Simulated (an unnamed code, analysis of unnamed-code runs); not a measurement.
# How often does O try the jump in TaAlO4 (C2/m)?

Aim: the prefactor of a hop in TaAlO4 (C2/m) (V_O hop (2.5 Å), charge 0) from the modes of the moving atom at the start and at the top of a path found beforehand. Model: a cell of 48 host atoms with 1 O taken out.

Main program and level: unnamed code; plane-wave PAW DFT, LDA; finite-difference force constants of the moving atom alone.

## (1) Set-up

The cell holds 47 atoms: 8 Ta, 8 Al and 31 O. Cell: a = 7.420 Å, b = 11.800 Å, c = 12.622 Å, α = 35.2°, β = 95.8°, γ = 78.5°. It derives from TaAlO4 (space group C2/m). Nearest the centre at fractional (0.610, 0.562, 0.640): O20 at 1.23 Å, Al16 at 1.50 Å, Ta3 at 1.61 Å, O44 at 2.35 Å, O26 at 2.37 Å, Al10 at 2.43 Å, O36 at 2.44 Å, O39 at 2.75 Å.

The cell's shortest repeat is 7.4 Å.

## (2) Vibrations of the moving atom at the start point

Harmonic transition-state theory takes the prefactor from the modes at the minimum and at the top. Only the moving atom is displaced, by 0.02 Å, which takes six displaced runs and a reference; the host's atoms are held.

File q0.start.modes/input.yaml:

```yaml
crystal:
  lattice:
    - [-1.95138911, 3.74990733, 6.0985647]
    - [10.10038375, 0.0, 6.1005977]
    - [12.05177286, 3.74990733, 0.00203299]
  atoms:
    - { symbol: Ta, position: [0.06250872, 0.16885251, 0.43606745] }
    - { symbol: Ta, position: [0.06329682, 0.16801305, 0.9359017] }
    - { symbol: Ta, position: [0.5621474, 0.67113447, 0.43704327] }
    - { symbol: Ta, position: [0.56318602, 0.6681703, 0.93674623] }
    - { symbol: Ta, position: [0.43586557, 0.33267172, 0.06208637] }
    - { symbol: Ta, position: [0.43594527, 0.33250233, 0.56330167] }
    - { symbol: Ta, position: [0.93550116, 0.83096912, 0.06376128] }
    - { symbol: Ta, position: [0.9371094, 0.83142034, 0.56334213] }
    - { symbol: Al, position: [0.30980965, 0.51102649, 0.18989495] }
    - { symbol: Al, position: [0.30957733, 0.51042847, 0.68963536] }
    - { symbol: Al, position: [0.80976191, 0.01161909, 0.18942776] }
    - { symbol: Al, position: [0.80937218, 0.01147053, 0.68945918] }
    - { symbol: Al, position: [0.18537987, 0.99365979, 0.30467439] }
    - { symbol: Al, position: [0.18949562, 0.98876068, 0.80978071] }
    - { symbol: Al, position: [0.68787584, 0.48931749, 0.31137753] }
    - { symbol: Al, position: [0.69444331, 0.48458082, 0.81373825] }
    - { symbol: O, position: [0.2795333, 0.92535424, 0.21817906] }
    - { symbol: O, position: [0.28045741, 0.92178913, 0.71880597] }
    - { symbol: O, position: [0.78067394, 0.42270688, 0.21858577] }
    - { symbol: O, position: [0.78102622, 0.42382357, 0.71967114] }
    - { symbol: O, position: [0.21737721, 0.57753007, 0.28149682] }
    - { symbol: O, position: [0.22198807, 0.58143869, 0.77720444] }
    - { symbol: O, position: [0.71995472, 0.08015394, 0.27923775] }
    - { symbol: O, position: [0.71778864, 0.07719847, 0.78185465] }
    - { symbol: O, position: [0.40450461, 0.46234005, 0.09588101] }
    - { symbol: O, position: [0.40321757, 0.46383003, 0.59597142] }
    - { symbol: O, position: [0.90403711, 0.96348125, 0.09518323] }
    - { symbol: O, position: [0.90338612, 0.96344654, 0.59478027] }
    - { symbol: O, position: [0.09760986, 0.03563304, 0.40507638] }
    - { symbol: O, position: [0.0953004, 0.03687695, 0.90401253] }
    - { symbol: O, position: [0.59178923, 0.53487548, 0.407422] }
    - { symbol: O, position: [0.5941282, 0.53914213, 0.9015659] }
    - { symbol: O, position: [0.30443298, 0.16886091, 0.18888167] }
    - { symbol: O, position: [0.30688578, 0.16622194, 0.69240416] }
    - { symbol: O, position: [0.80573423, 0.66640088, 0.19350909] }
    - { symbol: O, position: [0.81028486, 0.66299919, 0.69470738] }
    - { symbol: O, position: [0.19192369, 0.33390832, 0.30733867] }
    - { symbol: O, position: [0.19196576, 0.33387422, 0.80721693] }
    - { symbol: O, position: [0.69200522, 0.83610664, 0.30719175] }
    - { symbol: O, position: [0.6919219, 0.83390962, 0.80735575] }
    - { symbol: O, position: [0.06303974, 0.79745307, 0.43959233] }
    - { symbol: O, position: [0.05964352, 0.7971494, 0.93962128] }
    - { symbol: O, position: [0.55975267, 0.29730504, 0.43951485] }
    - { symbol: O, position: [0.55959148, 0.30086434, 0.93616978] }
    - { symbol: O, position: [0.43868056, 0.70244495, 0.06066092] }
    - { symbol: O, position: [0.9379665, 0.20222103, 0.06118143] }
    - { symbol: O, position: [0.93860619, 0.20254015, 0.56056999] }
  symmetry: { detect: false }
basis:
  ecutwfc: 420
  xc_grid: 2
hamiltonian:
  xc: lda
kpoints:
  mp_grid: { grid: [1, 1, 1] }
scf:
  occupations: { method: fixed }
  max_iter: 80
phonons:
  supercell: [1, 1, 1]
  displaced_sites: [19]
  amplitude: 0.02
```

Launch:

```bash
$ dft run input.yaml --threads 4 --pin off --max-ram 7536MiB --backend cpu --events-out ev --progress --plain --runs-dir out
```

Numbers of over 12 decimals in the logs are rounded to 6 here.

The program printed:

```text
[... repeated set-up lines and file paths are left out, and long positions are rounded to six places ...]
Engine: dft, aarch64-unknown-linux-gnu
Pseudopotentials: kind: paw
Pseudopotential: Ta, paw, valence charge 13, recommended cutoff 420 eV (normal), Ta.paw
Pseudopotential: Al, paw, valence charge 3, recommended cutoff 420 eV (normal), Al.paw
Pseudopotential: O, paw, valence charge 6, recommended cutoff 420 eV (normal), O.paw
Functional definition: SPW92
  exchange = slater_x
  correlation = pw_c
Crystal: 47 atoms, lattice volume = 551.255 Å³
Basis set: ecut = 420 eV, 10815 PW (Γ), exchange–correlation on 100×160×180 points (8 copies of the dense FFT grid, shifted against one another)
Bands: 204, of which v1, the nominal top of the filled ones, is band 157 counted from 1 (156 counted from 0)
Symmetry: 1 space group operations
k-points: 1
Non-local potential: Ta, projectors of the file, l = 0: 3, l = 1: 2, l = 2: 2, l = 3: 1
Non-local potential: Al, projectors of the file, l = 0: 2, l = 1: 2, l = 2: 1
Non-local potential: O, projectors of the file, l = 0: 2, l = 1: 2, l = 2: 1
PAW form: soft (Blöchl's): semilocal exchange-correlation on the pseudo side does not see the compensation charge
PAW frozen core: Ta, regenerated for the run's functional, and the local potential with it (the file was generated under x = pbe(κ = 0.804, μ = 0.219515), c = pbe(β = 0.066725))
PAW frozen core: Al, regenerated for the run's functional, and the local potential with it (the file was generated under x = pbe(κ = 0.804, μ = 0.219515), c = pbe(β = 0.066725))
PAW frozen core: O, regenerated for the run's functional, and the local potential with it (the file was generated under x = pbe(κ = 0.804, μ = 0.219515), c = pbe(β = 0.066725))
PAW one-centre angular grid: Ta, 590 points (default); XC on 64 Gauss nodes
PAW one-centre angular grid: Al, 110 points (default); XC on 64 Gauss nodes
PAW one-centre angular grid: O, 110 points (default); XC on 64 Gauss nodes
Initial density: superposition of atomic densities (neutral atoms: chi_scale 0, normalization atom), corrected by the library's trained network
Initial wavefunctions: pseudopotential atomic-orbital guess
Functional: x = slater, c = lda
SCF iter   1: F=—  HF=-98839.075068 eV  |F-HF|=—  |Δ(HF+E_count)|=         —  Δρ=2.04e-2  dr2=2.54e0  ethr=1.77e-3  ⟨swp⟩=5.0  Hψ=717  notcnv=0  defer=45
preconditioner: auto → Resta (q_TF=auto, 2.484 Å⁻¹)  ε∞=4.7  [insulator: Δε(μ)=1.957 eV  Ē_g=12.921 eV  n_scr=128 (ndim 8)  ℏωp=25.0 eV  f_vac=0.094  ε∞_Penn≈4.7]
SCF iter   2: F=—  HF=-98838.511316 eV  |F-HF|=—  |Δ(HF+E_count)|=   5.64e-1  Δρ=6.99e-3  dr2=2.38e-1  ethr=8.10e-4  ⟨swp⟩=2.0  Hψ=331  notcnv=0  defer=43
SCF iter   3: F=—  HF=-98838.461180 eV  |F-HF|=—  |Δ(HF+E_count)|=   5.01e-2  Δρ=2.86e-3  dr2=6.71e-2  ethr=7.57e-5  ⟨swp⟩=2.0  Hψ=258  notcnv=0  defer=45
SCF iter   4: F=—  HF=-98838.444481 eV  |F-HF|=—  |Δ(HF+E_count)|=   1.67e-2  Δρ=1.85e-3  dr2=2.07e-2  ethr=2.14e-5  ⟨swp⟩=2.0  Hψ=246  notcnv=0  defer=45
SCF iter   5: F=—  HF=-98838.439180 eV  |F-HF|=—  |Δ(HF+E_count)|=   5.30e-3  Δρ=3.44e-4  dr2=1.22e-3  ethr=6.59e-6  ⟨swp⟩=3.0  Hψ=346  notcnv=0  defer=40
SCF iter   6: F=—  HF=-98838.438935 eV  |F-HF|=—  |Δ(HF+E_count)|=   2.45e-4  Δρ=2.25e-4  dr2=2.75e-4  ethr=3.89e-7  ⟨swp⟩=2.0  Hψ=270  notcnv=0  defer=39
SCF iter   7: F=—  HF=-98838.438898 eV  |F-HF|=—  |Δ(HF+E_count)|=   3.74e-5  Δρ=6.42e-5  dr2=3.29e-5  ethr=8.77e-8  ⟨swp⟩=2.0  Hψ=286  notcnv=0  defer=39
SCF iter   8: F=—  HF=-98838.438883 eV  |F-HF|=—  |Δ(HF+E_count)|=   1.41e-5  Δρ=1.82e-5  dr2=2.58e-6  ethr=1.05e-8  ⟨swp⟩=2.0  Hψ=255  notcnv=0  defer=38
SCF iter   9: F=—  HF=-98838.438881 eV  |F-HF|=—  |Δ(HF+E_count)|=   2.58e-6  Δρ=1.31e-5  dr2=8.84e-7  ethr=8.21e-10  ⟨swp⟩=2.0  Hψ=305  notcnv=0  defer=38
SCF iter  10: F=—  HF=-98838.438881 eV  |F-HF|=—  |Δ(HF+E_count)|=   3.22e-9  Δρ=5.88e-6  dr2=1.97e-7  ethr=2.82e-10  ⟨swp⟩=2.0  Hψ=287  notcnv=0  defer=38
[...]
SCF 1 converged in 13 iterations: F = -98838.438881 eV  dr2 = 3.95e-10
  greatest PAW one-centre occupation: 1.000 electrons in one spin orbital (limit 2), on the Ta atom at site 6 (counted from 0), in its partial waves of l = 0
Initial density: handed on by an earlier stage of this run
Initial wavefunctions: those handed on with the density
[...]
SCF 2 converged in 10 iterations: F = -98838.436291 eV  dr2 = 5.11e-11
[...]
SCF 3 converged in 6 iterations: F = -98838.436395 eV  dr2 = 7.59e-11
[...]
SCF 4 converged in 10 iterations: F = -98838.432570 eV  dr2 = 6.84e-11
[...]
SCF 5 converged in 8 iterations: F = -98838.432598 eV  dr2 = 2.64e-11
[...]
SCF iter   9: F=—  HF=-98838.437550 eV  |F-HF|=—  |Δ(HF+E_count)|=  1.46e-11  Δρ=1.72e-7  dr2=1.78e-10  ethr=1.00e-12  ⟨swp⟩=2.0  Hψ=257  notcnv=0  defer=38
SCF iter  10: F=-98838.437550 eV  HF=-98838.437550 eV  |F-HF|=2.91e-11  |Δ(HF+E_count)|=  7.28e-11  Δρ=5.32e-8  dr2=2.21e-11  ethr=1.00e-12  ⟨swp⟩=4.0  Hψ=599  notcnv=0
SCF 6 converged in 10 iterations: F = -98838.437550 eV  dr2 = 2.21e-11
iter 1 solved again at ethr=6.85e-10 eV; its pass at ethr=3.10e-3 eV (dr2=2.15e-6 eV) is discarded
SCF iter   1: F=—  HF=-98838.437486 eV  |F-HF|=—  |Δ(HF+E_count)|=         —  Δρ=3.89e-5  dr2=1.49e-6  ethr=6.85e-10  ⟨swp⟩=4.0  Hψ=707  notcnv=0  defer=38
SCF iter   2: F=—  HF=-98838.437486 eV  |F-HF|=—  |Δ(HF+E_count)|=   1.35e-8  Δρ=1.91e-5  dr2=2.40e-7  ethr=4.75e-10  ⟨swp⟩=2.0  Hψ=290  notcnv=0  defer=38
SCF iter   3: F=—  HF=-98838.437486 eV  |F-HF|=—  |Δ(HF+E_count)|=   4.79e-8  Δρ=9.01e-6  dr2=5.35e-8  ethr=7.65e-11  ⟨swp⟩=2.0  Hψ=289  notcnv=0  defer=38
SCF iter   4: F=—  HF=-98838.437486 eV  |F-HF|=—  |Δ(HF+E_count)|=   1.66e-8  Δρ=5.04e-7  dr2=1.33e-9  ethr=1.70e-11  ⟨swp⟩=2.0  Hψ=279  notcnv=0  defer=38
SCF iter   5: F=—  HF=-98838.437486 eV  |F-HF|=—  |Δ(HF+E_count)|=    0.00e0  Δρ=3.56e-7  dr2=6.03e-10  ethr=1.00e-12  ⟨swp⟩=2.0  Hψ=289  notcnv=0  defer=38
SCF iter   6: F=—  HF=-98838.437486 eV  |F-HF|=—  |Δ(HF+E_count)|=  1.16e-10  Δρ=1.48e-7  dr2=1.06e-10  ethr=1.00e-12  ⟨swp⟩=1.0  Hψ=166  notcnv=0  defer=38
SCF iter   7: F=-98838.437486 eV  HF=-98838.437486 eV  |F-HF|=7.28e-11  |Δ(HF+E_count)|=  2.91e-11  Δρ=6.28e-8  dr2=2.32e-11  ethr=1.00e-12  ⟨swp⟩=4.0  Hψ=637  notcnv=0
SCF 7 converged in 7 iterations: F = -98838.437486 eV  dr2 = 2.32e-11
SCF converged after 13 iterations
Free energy (F): -98838.438881 eV
Harris-Foulkes:  -98838.438881 eV  (|F-HF|=0.00e0)
Internal energy: -98838.438881 eV  (E = F + TS)
E sigma→0 (E₀):  -98838.438881 eV
Fermi energy:    9.093928 eV
--- Per-component energies (eV) ---
  E_band       = -2147.886135
  E_kinetic    = 8571.814794
  E_local      = -21790.083642  (includes V_loc(G=0)·N_el)
  E_nonlocal   = 1797.425058
  E_hartree    = 8088.208303
  E_xc         = -4302.603387
  E_vxc        = -4764.590409  (∫ρ·V_xc dr)
  E_paw        = -73317.364957  (= ΣΔE_a)
  E_vpaw       = -2138.948524  (= ΣTr[D̂ρ^β])
  E_aug_tail   = 0.079616  (compensation charges beyond the density's cutoff)
  E_ewald      = -17891.436187
  E_core_change = 5.521521  (= ΣΔE_core)
  E_smearing   = -0.000000  (= −TS)
  E_closure    = 0.000000  (closes the sum)
  Σ components = -98838.438881   (vs F -98838.438881, Δ=0.00e0)
--- Forces (eV/Å), atoms counted from 1 ---
  atom   1  Ta     0.00452846     0.00243266     0.00389645
  atom   2  Ta    -0.00173902     0.00036799    -0.00465378
  atom   3  Ta    -0.00618630     0.00060288    -0.01156476
  [... 6 atoms left out ...]
  atom  10  Al    -0.00739033    -0.00144110    -0.00421672
  [... 5 atoms left out ...]
  atom  16  Al     0.00335646     0.00152123     0.00214534
  atom  17  O      0.00041685    -0.00031505     0.00055749
  [... 2 atoms left out ...]
  atom  20  O      0.00043576    -0.00093145     0.00135315
  [... 5 atoms left out ...]
  atom  26  O      0.00419222    -0.00013028     0.00127487
  [... 9 atoms left out ...]
  atom  36  O      0.00031528    -0.00112213    -0.00086370
  [... 2 atoms left out ...]
  atom  39  O      0.00042411     0.00022150     0.00520520
  [... 4 atoms left out ...]
  atom  44  O      0.00293091    -0.00215678    -0.00033757
  [... 1 atom left out ...]
  atom  46  O      0.00237070     0.00047737    -0.00064482
  [... 1 atom left out ...]
  max |Σ_I F_I| component: 4.82e-6 eV/Å
--- Band table (eV) ---
  k-point 0: bands = ["-60.2390", "-60.2313", "-60.2297", "-60.2281", [... 196 left out ...] "16.0299", "16.6916", "16.7047", "16.8101"]
--- Phonons: 6 displaced members + reference (amplitude 0.02 Å, Σ member SCF iterations 51) ---
  symmetry images taken by strict's conditions (phonons.symmetry_images: auto; settled by no image being taken that strict refuses)
  force constants formed among 1 of 47 sites (O 19); the other 46 at rest. The modes move the named sites alone.
  the frequencies, the zero-point energy and the sums are of the block with the acoustic sum rule laid on its rows. Row sums over every site: 2.3e-4 eV/Å² at the most
  transpose residual: 1.2e-3 eV/Å²
  largest component of a force at the reference: 1.4e-3 eV/Å on a named site, 1.2e-2 eV/Å on a site at rest
  frequencies among the named sites at Γ of the cell (cm⁻¹): 332.78 464.60 735.27
  unstable modes among the named sites: 0
  frequencies as built, with no sum rule (cm⁻¹): 332.79 464.59 735.27
  zero-point energy: 0.095012 eV/cell   skipped modes (ω ≤ 0): 0
  not written: the harmonic force-constant file, the file of eigenvectors (these modes' are written with the force constants), the density of states and the dispersion, which are of every site
```

It took 20 s on 4 threads of Arm Neoverse V2, shared host; peak memory 0.71 GiB; 74 s of CPU time.

This step gave:

```yaml
free_energy: -98838.4389 eV
frequencies_of_moving_atom: 332.8, 464.6, 735.3 cm⁻¹ (negative: imaginary)
```

The three modes are 333, 465 and 735 cm⁻¹: all real, a minimum for this atom with the others held.

## (3) Vibrations of the moving atom at the top of the path

The same at the top, where the mode along the path should be imaginary.

File q0.top.modes/input.yaml:

```yaml
crystal:
  lattice:
    - [-1.95138911, 3.74990733, 6.0985647]
    - [10.10038375, 0.0, 6.1005977]
    - [12.05177286, 3.74990733, 0.00203299]
  atoms:
    - { symbol: Ta, position: [0.05510707, 0.18145156, 0.42455939] }
    - { symbol: Ta, position: [0.06168514, 0.1554214, 0.94139054] }
    - { symbol: Ta, position: [0.56326173, 0.66169676, 0.45092275] }
[... 6 atom lines left out ...]
    - { symbol: Al, position: [0.31968331, 0.47468168, 0.71972247] }
[... 2 atom lines left out ...]
    - { symbol: Al, position: [0.19449793, 0.98592855, 0.30606656] }
[... 2 atom lines left out ...]
    - { symbol: Al, position: [0.75993505, 0.47022623, 0.85892929] }
    - { symbol: O, position: [0.29151561, 0.92352173, 0.20359432] }
[... 2 atom lines left out ...]
    - { symbol: O, position: [0.63590628, 0.52646573, 0.68960162] }
[... 5 atom lines left out ...]
    - { symbol: O, position: [0.40229213, 0.4582483, 0.60213302] }
[... 9 atom lines left out ...]
    - { symbol: O, position: [0.86621013, 0.64149921, 0.74243944] }
[... 2 atom lines left out ...]
    - { symbol: O, position: [0.72311806, 0.79287615, 0.34894307] }
[... 4 atom lines left out ...]
    - { symbol: O, position: [0.54585642, 0.24788301, 0.97941021] }
[... 1 atom line left out ...]
    - { symbol: O, position: [0.94716222, 0.18522073, 0.07228006] }
    - { symbol: O, position: [0.9290266, 0.213276, 0.54934538] }
  symmetry: { detect: false }
basis:
  ecutwfc: 420
  xc_grid: 2
hamiltonian:
  xc: lda
kpoints:
  mp_grid: { grid: [1, 1, 1] }
scf:
  occupations: { method: fixed }
  max_iter: 80
phonons:
  supercell: [1, 1, 1]
  displaced_sites: [19]
  amplitude: 0.02
```

The program printed:

```text
[...]
Crystal: 47 atoms, lattice volume = 551.255 Å³
Basis set: ecut = 420 eV, 10815 PW (Γ), exchange–correlation on 100×160×180 points (8 copies of the dense FFT grid, shifted against one another)
Bands: 204, of which v1, the nominal top of the filled ones, is band 157 counted from 1 (156 counted from 0)
[... 1 set-up line as in the run before ...]
k-points: 1
[...]
SCF iter   1: F=—  HF=-98837.190776 eV  |F-HF|=—  |Δ(HF+E_count)|=         —  Δρ=2.23e-2  dr2=3.90e0  ethr=1.77e-3  ⟨swp⟩=5.0  Hψ=720  notcnv=0  defer=44
[...]
SCF iter  14: F=-98836.210581 eV  HF=-98836.210581 eV  |F-HF|=2.91e-11  |Δ(HF+E_count)|=  3.49e-10  Δρ=2.18e-7  dr2=3.29e-10  ethr=1.00e-12  ⟨swp⟩=13.0  Hψ=1060  notcnv=0
SCF 1 converged in 14 iterations: F = -98836.210581 eV  dr2 = 3.29e-10
[...]
SCF iter  11: F=-98836.204631 eV  HF=-98836.204631 eV  |F-HF|=0.00e0  |Δ(HF+E_count)|=  2.91e-11  Δρ=8.45e-8  dr2=5.52e-11  ethr=1.00e-12  ⟨swp⟩=4.0  Hψ=605  notcnv=0
SCF 2 converged in 11 iterations: F = -98836.204631 eV  dr2 = 5.52e-11
[...]
SCF iter   7: F=-98836.204364 eV  HF=-98836.204364 eV  |F-HF|=1.46e-11  |Δ(HF+E_count)|=  1.31e-10  Δρ=9.21e-8  dr2=6.10e-11  ethr=1.00e-12  ⟨swp⟩=3.0  Hψ=697  notcnv=0
SCF 3 converged in 7 iterations: F = -98836.204364 eV  dr2 = 6.10e-11
[...]
SCF iter  11: F=-98836.206335 eV  HF=-98836.206335 eV  |F-HF|=1.46e-11  |Δ(HF+E_count)|=  1.46e-11  Δρ=9.19e-8  dr2=5.42e-11  ethr=1.00e-12  ⟨swp⟩=5.0  Hψ=631  notcnv=0
SCF 4 converged in 11 iterations: F = -98836.206335 eV  dr2 = 5.42e-11
[...]
SCF iter   7: F=-98836.205927 eV  HF=-98836.205927 eV  |F-HF|=1.46e-11  |Δ(HF+E_count)|=  2.91e-11  Δρ=6.97e-8  dr2=2.91e-11  ethr=1.00e-12  ⟨swp⟩=5.0  Hψ=613  notcnv=0
SCF 5 converged in 7 iterations: F = -98836.205927 eV  dr2 = 2.91e-11
[...]
SCF iter  10: F=-98836.208997 eV  HF=-98836.208997 eV  |F-HF|=2.91e-11  |Δ(HF+E_count)|=  1.46e-11  Δρ=8.98e-8  dr2=5.82e-11  ethr=1.00e-12  ⟨swp⟩=4.0  Hψ=634  notcnv=0
SCF 6 converged in 10 iterations: F = -98836.208997 eV  dr2 = 5.82e-11
[...]
SCF iter   6: F=-98836.209127 eV  HF=-98836.209127 eV  |F-HF|=1.46e-11  |Δ(HF+E_count)|=  1.75e-10  Δρ=1.40e-7  dr2=9.30e-11  ethr=1.00e-12  ⟨swp⟩=3.0  Hψ=761  notcnv=0
SCF 7 converged in 6 iterations: F = -98836.209127 eV  dr2 = 9.30e-11
SCF converged after 14 iterations
Free energy (F): -98836.210581 eV
[...]
Internal energy: -98836.210581 eV  (E = F + TS)
E sigma→0 (E₀):  -98836.210581 eV
Fermi energy:    9.612090 eV
[...]
--- Forces (eV/Å), atoms counted from 1 ---
  atom   1  Ta    -0.00478414    -0.00361230     0.00105977
  atom   2  Ta     0.00705016    -0.00622287     0.01110980
  atom   3  Ta    -0.00282447    -0.00540875     0.01688946
  [... 6 atoms left out ...]
  atom  10  Al    -0.00271806     0.00618994     0.00649638
  [... 2 atoms left out ...]
  atom  13  Al     0.00776066    -0.01498328     0.00439490
  [... 2 atoms left out ...]
  atom  16  Al    -0.04682111     0.00985319    -0.00730447
  [... 3 atoms left out ...]
  atom  20  O      0.00584728     0.01033831    -0.00440986
  [... 5 atoms left out ...]
  atom  26  O     -0.01521516    -0.00365103    -0.00862853
  [... 9 atoms left out ...]
  atom  36  O     -0.00620576    -0.01686107    -0.00157723
  [... 2 atoms left out ...]
  atom  39  O      0.01314012     0.00283713     0.00134815
  [... 4 atoms left out ...]
  atom  44  O     -0.00060154     0.00370111     0.00251148
  [... 1 atom left out ...]
  atom  46  O      0.00680971    -0.00470202     0.01911534
  [... 1 atom left out ...]
  max |Σ_I F_I| component: 2.80e-6 eV/Å
--- Band table (eV) ---
[...]
transpose residual: 4.3e-3 eV/Å²
[...]
frequencies among the named sites at Γ of the cell (cm⁻¹): -210.70 359.97 969.10
  unstable modes among the named sites: 1
  frequencies as built, with no sum rule (cm⁻¹): -210.69 359.97 969.10
  zero-point energy: 0.082392 eV/cell   skipped modes (ω ≤ 0): 1, of them read as no rigid motion or as one in doubt: 1 (1.000e0 modes/cell left out, lowest -210.70 cm⁻¹)
[...]
```

Wall time 20 s (4 threads); peak memory 0.7 GiB; 75 s of CPU time.

This step gave:

| Item | Value |
| --- | --- |
| free energy | -98836.2106 eV |
| frequencies of moving atom | -210.7, 360.0, 969.1 cm⁻¹ (negative: imaginary) |

The three modes are 211i, 360 and 969 cm⁻¹: one imaginary, a saddle of first order for this atom with the others held.

## (4) Attempt frequency and hop rate

Analysis of the runs above: harmonic transition-state theory from the moving atom's modes alone (Vineyard), LDA.

It gives:

* attempt frequency: 9.769 THz

Hop rate against temperature:

```csv
temperature (K),hop rate (1/s)
200,6.9e-44
300,3.6e-25
400,8.2e-16
600,1.9e-6
800,0.0896
1000,57.5
```

## (5) What came out

```
attempt frequency (attempt frequency and hop rate) : 9.77 THz
```

The attempt frequency, the product of the three frequencies at the start over that of the two real ones at the top (Vineyard), is 9.8 THz. With the barrier of 2.23 eV it gives 1.9e-06 hops a second at 600 K along this one path; equivalent neighbouring sites multiply that. The host's atoms were held, though they move along the path too, so the prefactor is rough. Keep in mind: sampling at the zone centre alone can move energies of charged and open-shell states by tenths of an eV or more in cells of this size; periodic copies of the defect are only 7.4 Å apart; spin–orbit coupling, which can matter with heavy atoms, is left out.

[Logs are printed without paths, hosts, clocks, repeated set-up lines and the standing remarks that a program may print on its own settings, such as how far it seeks lower states.]

[Hosts, paths, dates, database ids (printed as entryN), source tags and the programs' standing remarks are cut or masked in the printed files.]
